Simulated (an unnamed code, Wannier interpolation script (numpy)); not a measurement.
# Co: Hall response at cheaper and tighter settings, part 3 of 3

Aim: repeat the whole chain for Co with tighter settings, and see what each step buys.

unnamed code; PBE, plane waves, spinors with spin–orbit coupling; Wannier interpolation.

So far. Step 8 (SCF on spinors, the unnamed code): The run ends ferromagnetic, in the typed pattern. Step 8 (SCF on spinors, the unnamed code): Against the run before, the free energy moves by -119 meV an atom.

### Step 10. Berry-phase sums

Level of this step: Wannier interpolation of PBE plane-wave DFT on spinors with spin-orbit coupling, norm-conserving fully relativistic potentials; rigid bands, intrinsic parts; majority spin along the axis (Wannier interpolation script (numpy)).

The script again builds its own model from the overlaps and sums it.

File berry.in:

```
seed = w
model = projections
fermi_energy = 18.74151
temperature = 100
threads = 2
electrons = 18
moments = -0.000 -0.000 1.677  -0.000 0.000 1.677
meshes = 24 24 12  48 48 24  72 72 36
reduce_mesh = true
outer_window = 9.63 65.91
frozen_window = 9.63 22.74
subspace_iterations = 15
spread_steps = 150
start = atomic
l_leaves_out = 3 4  # p shells of the metals
broadening = 0.1
plane = -0.0 -0.5 -0.5  0 1 0  0 0 1
plane_points = 61
node_window = 0.2
node_mesh = 14
tight_binding_limit = true
bands_file = bands.tsv
path = 0 0 0  0.5 -0 0  0.33333333 0.33333333 0  0 0 0  0 0 0.5  0.5 -0 0.5
check_window = 1.5
```

Launch:

```
$ python berry.py berry.in
```

The log of the run:

```text
Wannier interpolation of Berry-phase quantities

 bands 92, functions 36, k-points 256 (8 8 4), neighbours 8
 states in the outer window: 56 to 74; frozen: 20 to 24
 subspace: Omega_I = 20.6433 A^2 after 15 iterations; least singular value of the projections 7.37e-02; spread descent 150 steps; share on the trial orbitals 0.9924
 total spread 29.2979 A^2
   n      centre (A)                     spread (A^2)
   1    0.0237    2.1070    0.8997     0.9980
   2   -0.2719    1.9811    1.0127     1.0976
   3    1.2394    0.0863    2.8486     0.9905
   4    1.4508    0.1183    3.0890     1.0993
   5    0.0004    1.6475    1.1792     0.9885
   6   -0.0001    1.6527    1.0280     1.0244
[...]
sums are averaged over 24 operations of the point group (12 with time reversal)
 Fermi level of the model for 18 electrons at 100 K: 18.7492 eV (+8 meV from the typed one)

 bands on the path within 1.5 eV of the Fermi level: miss against the run's own, r.m.s. 2.9 meV, largest 31 meV (1625 levels)
 model ready after 139 s

 anomalous Hall conductivity at the Fermi level (S/cm)
   mesh            T = 0: yz          zx          xy    |  T: yz          zx          xy       seconds   points summed
   24   24   12          0.0         0.0      -456.8  |         0.0         0.0      -498.5      10.6      6912
   48   48   24          0.0         0.0      -511.2  |         0.0         0.0     -1577.5      13.6      7168
   72   72   36          0.0         0.0      -465.8  |         0.0         0.0      -464.7      37.2     15360
 mesh 24 24 12: spin Hall z:xy x:yz y:zx    -102.3    1945.1    -574.0; orbital    1750.4    2074.3    2013.0; Nernst   0.000   0.000   2.268
 mesh 48 48 24: spin Hall z:xy x:yz y:zx    -190.9    1101.8     -50.5; orbital    1698.1    2104.3    2063.1; Nernst   0.000   0.000 -18.825
 mesh 72 72 36: spin Hall z:xy x:yz y:zx    -119.2     964.8     -25.1; orbital    1790.8    2066.7    1882.9; Nernst   0.000   0.000  -0.005
 without the off-diagonal position elements, mesh 48 48 24, at T:         0.0         0.0     -1575.3
 largest part removed by the averaging on the shifted mesh 24 24 12 (noise of model and mesh): ahc 22, shc 511, ohc 74

 at the Fermi level, T = 100 K: states below 17.999, density of states 1.692 /eV a cell
 anomalous Nernst conductivity yz zx xy (A/(m K)):     0.000     0.000    -0.005
 plasma energies xx yy zz (eV):    5.713    5.713    5.962
 spin moment of the model (muB):    0.000    0.000    3.296
 orbital moment about the atoms (muB):   0.0000   0.0000   0.1793
 spin Hall conductivity ((hbar/e) S/cm); rows current, columns field
   x         0.0        0.0        0.0
             0.0        0.0      964.8
             0.0       25.1        0.0
   y         0.0        0.0     -964.8
             0.0        0.0        0.0
           -25.1        0.0        0.0
   z         0.0     -119.2        0.0
           119.2        0.0        0.0
             0.0        0.0        0.0
 orbital (atom-centred) Hall conductivity ((hbar/e) S/cm); rows current, columns field
   x         0.0        0.0        0.0
             0.0        0.0     2066.7
             0.0    -1882.9        0.0
   y         0.0        0.0    -2066.7
             0.0        0.0        0.0
          1882.9        0.0        0.0
   z         0.0     1790.8        0.0
         -1790.8        0.0        0.0
             0.0        0.0        0.0
[...]
curvature map on 61 x 61 points: largest |Omega| x y z (A^2)       34.3      228.3      236.9

 touching points of neighbouring bands within 0.2 eV: 40 found (23 s; the search isn't exhaustive)
    k (fractional)              lower band  E-EF (eV)  Chern number
  -0.4108   0.3538   0.4469       18       0.141 line or unresolved
   0.3583  -0.4120   0.4443       18       0.150 line or unresolved
  -0.0607   0.1256   0.2103       20       0.076 line or unresolved
   0.0030  -0.3229  -0.4898       18      -0.108 line or unresolved
  -0.3271   0.0047  -0.4911       18      -0.098 line or unresolved
   0.4401  -0.0015  -0.4969       16      -0.010 line or unresolved
   0.0860   0.0809   0.0003       20      -0.192 line or unresolved
   0.0009   0.4429  -0.4961       16      -0.001       +1
  -0.0621  -0.0712  -0.2204       20       0.093 line or unresolved
   0.0618  -0.1240   0.2082       20       0.071 line or unresolved
   0.3240  -0.3209  -0.4903       18      -0.102 line or unresolved
  -0.3233   0.3248  -0.4910       18      -0.098 line or unresolved
  -0.3596  -0.0528  -0.4438       18       0.154 line or unresolved
  -0.0742   0.1655  -0.0005       20      -0.192 line or unresolved
  -0.0568  -0.3537  -0.4467       18       0.140 line or unresolved
   0.0077   0.0071   0.0066       20      -0.152 line or unresolved
   0.1353  -0.0684   0.2210       20       0.106 line or unresolved
  -0.1362   0.0673   0.2218       20       0.108 line or unresolved
   0.0230  -0.0063  -0.0010       21      -0.080 line or unresolved
  -0.0746  -0.0914   0.0002       20      -0.193 line or unresolved
  -0.0922  -0.0740   0.0004       20      -0.194 line or unresolved
   0.0103   0.0135  -0.0002       21      -0.080 line or unresolved
  -0.0008   0.3227  -0.4903       18      -0.105 line or unresolved
   0.3244  -0.0009  -0.4909       18      -0.101 line or unresolved
   0.0402  -0.4746   0.4999       17       0.179 line or unresolved
  -0.2791  -0.0665   0.5000       17      -0.144 line or unresolved
  -0.4797   0.0412   0.5000       17       0.195 line or unresolved
  -0.0361   0.4752  -0.4999       17       0.178 line or unresolved
   0.4780  -0.0422  -0.5000       17       0.190 line or unresolved
   0.4388   0.0029   0.4999       17       0.008 line or unresolved
  -0.3750   0.3750  -0.5000       17      -0.035 line or unresolved
  -0.3580  -0.0539   0.4440       18       0.151 line or unresolved
   0.2747   0.0711  -0.5000       17      -0.147 line or unresolved
   0.0553  -0.4122  -0.4447       18       0.151 line or unresolved
   0.0001  -0.4796   0.5000       15      -0.013 line or unresolved
  -0.4148   0.0568  -0.4421       18       0.162 line or unresolved
  -0.0560  -0.3532   0.4483       18       0.133 line or unresolved
  -0.4108   0.3549  -0.4466       18       0.137 line or unresolved
   0.3546  -0.4102  -0.4460       18       0.141 line or unresolved
  -0.4722  -0.0624   0.4229       16      -0.009 line or unresolved

 done after 255 s
```

Elapsed: 4.3 min, on 2 threads of Arm Neoverse V1, shared host; peak memory 1.3 GiB.

The model follows the run's bands within 1.5 eV of the Fermi energy to 2.9 meV r.m.s. and 31 meV at worst, inside the 50 and 400 meV that were set as limits.

On the meshes from coarse to fine the Hall conductivity along the spin axis at 100 K reads -499, -1578 and -465 S/cm. The last step changes it by about 239 %, so the sum is not converged.

On the meshes from coarse to fine the spin Hall component z:xy at 100 K reads -102, -191 and -119 (hbar/e) S/cm. The last step changes it by about 60 %, so the sum is not converged.

### Step 11. The runs together

```csv
run,Hall conductivity along the spin axis (S/cm),spin Hall conductivity ((hbar/e) S/cm),"miss along the path near the Fermi energy, r.m.s. (eV)",core-minutes
"910 eV, SCF 8×8×4, Wannier 5×5×3",-198,-6,0.0243,15
"1040 eV, SCF 10×10×5, Wannier 6×6×4",-812,-102,0.00548,25
"1310 eV, SCF 12×12×7, Wannier 8×8×4",-465,-119,0.00289,26
```

The runs together. Table of anomalous Hall conductivity by shift of the Fermi energy, zero at the neutral filling:

```csv
shift of the Fermi energy (eV),"910 eV, SCF 8×8×4, Wannier 5×5×3 (S/cm)","1040 eV, SCF 10×10×5, Wannier 6×6×4 (S/cm)","1310 eV, SCF 12×12×7, Wannier 8×8×4 (S/cm)"
-1.50,47.3,28.1,39
-1.40,410,233,506
-1.35,192,245,436
-1.25,-1029,-1291,-1107
-1.20,-1684,-1804,-1707
-1.10,-1246,-1323,-1229
-1.00,-1065,-966,-1290
-0.95,-755,-1598,-954
-0.85,-1952,-3574,-2724
-0.75,-1809,-643,-1134
-0.70,-742,-267,345
-0.60,-899,-1581,-1470
-0.55,-976,-1272,-1198
-0.45,-831,-833,-871
-0.35,-586,-566,-476
-0.30,-493,-354,-444
-0.20,-721,-425,-580
-0.10,-320,-494,-1064
-0.05,-298,-268,-462
0.00,-198,-812,-465
0.05,-581,-450,-520
0.10,-404,-472,-429
0.20,-450,-430,-497
0.30,-436,-377,-421
0.35,-126,-374,-351
0.45,-164,-216,-123
0.55,-85.9,-424,-35.1
0.60,54.1,-34.3,166
0.70,66.4,248,25.5
0.75,213,189,318
0.85,197,162,176
0.95,-130,-64,7.9
1.00,421,-114,92.2
1.10,1193,988,1001
1.20,1087,1145,1028
1.25,1903,1761,1391
1.35,903,991,1061
1.40,482,740,648
1.50,294,347,339
```

### Step 12. What came out

```
Hall conductivity along the spin axis, 910 eV, SCF 8×8×4, Wannier 5×5×3    : -198 S/cm, in doubt
Hall conductivity along the spin axis, 1040 eV, SCF 10×10×5, Wannier 6×6×4 : -812 S/cm, in doubt
Hall conductivity along the spin axis, 1310 eV, SCF 12×12×7, Wannier 8×8×4 : -465 S/cm, in doubt
```

In words: From the first to the last of the runs compared the Hall conductivity along the spin axis goes from -198 to -465 S/cm, at 1.7 times the cost; the last two runs differ by about 347, less than the last mesh step of their own sums (1113), so at the Fermi energy no effect of these settings is shown. In doubt for 910 eV, SCF 8×8×4, Wannier 5×5×3: the Hall value (not converged in the mesh) and the spin Hall value (the coarsest mesh lies far off, so two meshes alone agree; on the coarsest mesh the averaging over the point group removed a part that isn't small against it). In doubt for 1040 eV, SCF 10×10×5, Wannier 6×6×4: the Hall value (not converged in the mesh) and the spin Hall value (on the coarsest mesh the averaging over the point group removed a part that isn't small against it). In doubt for 1310 eV, SCF 12×12×7, Wannier 8×8×4: the Hall value (not converged in the mesh) and the spin Hall value (not converged in the mesh; on the coarsest mesh the averaging over the point group removed a part that isn't small against it). The spin Hall value goes -6? → -102? → -119? (? marks a value in doubt). The net moment goes 3.24 → 3.38 → 3.32 μB, and the miss along the path 24 → 5.5 → 2.9 meV. Only the intrinsic part is computed; wherever there are carriers, scattering adds side-jump and skew parts of either sign. The typed magnetic state was kept.

Computed beside measured (counted along the magnetisation):

```csv
run,computed (S/cm),measured,ratio
"910 eV, SCF 8×8×4, Wannier 5×5×3",198,480,0.41
"1040 eV, SCF 10×10×5, Wannier 6×6×4",812,480,1.69
"1310 eV, SCF 12×12×7, Wannier 8×8×4",465,480,0.97
```

How well it matches: The last run gives 0.97 of the measured value, fair agreement. The cited paper computes 477 S/cm itself, close to the value here, so the miss is not peculiar to this run. Measured values hold side-jump and skew-scattering parts, disorder and temperature, and differ between samples; the intrinsic part is sensitive to where the functional puts states near the Fermi energy.

[Logs and program files are shortened in this print: banners, set-up blocks, solver, clock and traceback lines can be left out without a mark of their own.]

[Logs are printed without paths, hosts, clocks, repeated set-up lines and the standing remarks that a program may print on its own settings, such as how far it seeks lower states.]

[Hosts, paths, dates, database ids (printed as entryN), source tags and the programs' standing remarks are cut or masked in the printed files.]

[Where a cell is said to come from a database of computed structures, the database is the Materials Project.]

[Lattice constants of own cells that a recipe calls measured were typed without a cited source.]
